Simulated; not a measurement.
**EuFe2As2: parallel and opposed starts**

Aim: find out whether EuFe2As2 carries moments, and which collinear order costs least.

Main program and level: unnamed code; PBE with U = 6 eV on Eu f; plane-wave spin-polarised DFT, collinear, PAW, self-consistent single point; PAW set soft_1.

### 1. The structure

The structure is tetragonal, space group I4/mmm (No. 139). The conventional cell has a = 3.906 Å, b = 3.906 Å, c = 12.125 Å, α = 90.00°, β = 90.00°, γ = 90.00°. Nearest to Eu lie 8 As at 3.23 Å and 8 Fe at 3.61 Å. Nearest to Fe lie 4 As at 2.38 Å and 4 Fe at 2.76 Å and 4 Eu at 3.61 Å. Nearest to As lie 4 Fe at 2.38 Å and 4 Eu at 3.23 Å. Farther neighbours are not listed.

### 2. Order 1, typed as ferro +++

The first start has every moment pointing the same way.

input.yaml reads:

```yaml
crystal:
  lattice:
    - [-1.9531, 1.9531, 6.06235]
    - [1.9531, -1.9531, 6.06235]
    - [1.9531, 1.9531, -6.06235]
  atoms:
    - { symbol: Eu, position: [0.0, 0.0, 0.0], spin: 7.0 }
    - { symbol: Fe, position: [0.25, 0.75, 0.5], spin: 2.8 }
    - { symbol: Fe, position: [0.75, 0.25, 0.5], spin: 2.8 }
    - { symbol: As, position: [0.3625, 0.3625, 0.0] }
    - { symbol: As, position: [0.6375, 0.6375, 0.0] }
magnetization:
  spin_polarized: true
kpoints:
  mp_grid: { grid: [12, 12, 12] }
hamiltonian:
  xc: pbe
  hubbard:
    sites: [{ species: Eu, l: f, u_eff: 6.0 }]
    projectors: ortho-atomic
  pseudopotentials: { kind: paw, paw: { folder: soft_1 } }
scf:
  occupations: { method: fermi_dirac, width: 0.05 }
  lower_state_search: "off"
checkpoint:
  write: ground.run
  compress: false
  write_wavefunctions: false
  write_every: 100000
```

On the command line:

```sh
$ dft run input.yaml --threads 4 --pin off --max-ram 8192MiB --backend cpu --events-out ev --progress --plain --runs-dir out
```

Then come: run 2 (antiferro q=(0,1/2,0) +−+−+−); start 3: antiferro q=(0,1/2,0) +−−++−; start 4: antiferro q=(1/2,1/2,1/2) +−+−−+; start 5: antiferro q=(0,1/2,0) +−+−−+; run 6 (antiferro q=(0,0,1/2) +−+−+−); ranking; do the couplings give these energies?. Settings of the main run: cutoff 420 eV, 12×12×12 k-mesh, Fermi-Dirac occupations, smearing width 0.05 eV, search for lower states off, start orbitals atoms, PAW set soft 1.

In doubt: couplings from runs with rigid moments are approximate, which bears on exchange couplings and what follows from them.

What does the calculation give for the largest site moment in that state?

Of the runs that finished, the antiferromagnetic state from the start «antiferro q=(0,0,1/2) +−+−+−» lies lowest, with moments up to 6.91 μB, 39 meV a magnetic atom below the next, another antiferromagnetic state. A coupling run on the lowest state with moments reads a negative rotation (-82 meV a cell at q = (-0.50, -0.50, 0.00) of its cell, a point of a coarse mesh), so another order, collinear or not, may lie lower; for orders in the ranking the self-consistent energies outweigh this reading. The couplings rank the orders otherwise than the self-consistent runs; why was not tested.

```
lowest state found                : antiferromagnetic (started as antiferro q=(0,0,1/2) +−+−+−)
largest site moment in that state : 6.91 μB
net moment a cell in that state   : 0 μB
next state                        : antiferromagnetic, 38.9 meV a magnetic atom higher
```

Measured cost of this study's runs, whether or not they are used above (PBE+U, spin-polarised, EuFe2As2, cutoff 420 eV), all on 4 threads of Intel Xeon Platinum 8488C (Sapphire Rapids), shared host:

| run | atoms | k-mesh | runs | wall time |
| --- | --- | --- | --- | --- |
| SCF | 5 | 12×12×12 | 1 | 3.7 min |
| SCF | 10 | 12×6×12 | 3 | 90 s to 2.9 min each |
| SCF | 10 | 6×12×12 | 1 | 73 s |
| SCF | 10 | 12×12×6 | 1 | 2 min |
| SCF, exchange couplings and bands, from a saved state | 10 | 12×12×6 | 1 | 19 min |

Each time is that of one step. Some steps read the files of earlier runs, which need not all be listed here.

[Logs and program files are shortened in this print: banners, set-up blocks, solver, clock and traceback lines can be left out without a mark of their own.]

[Logs are printed without paths, hosts, clocks, repeated set-up lines and the standing remarks that a program may print on its own settings, such as how far it seeks lower states.]

[Hosts, paths, dates, database ids (printed as entryN), source tags and the programs' standing remarks are cut or masked in the printed files.]

[Where a cell is said to come from a database of computed structures, the database is the Materials Project.]
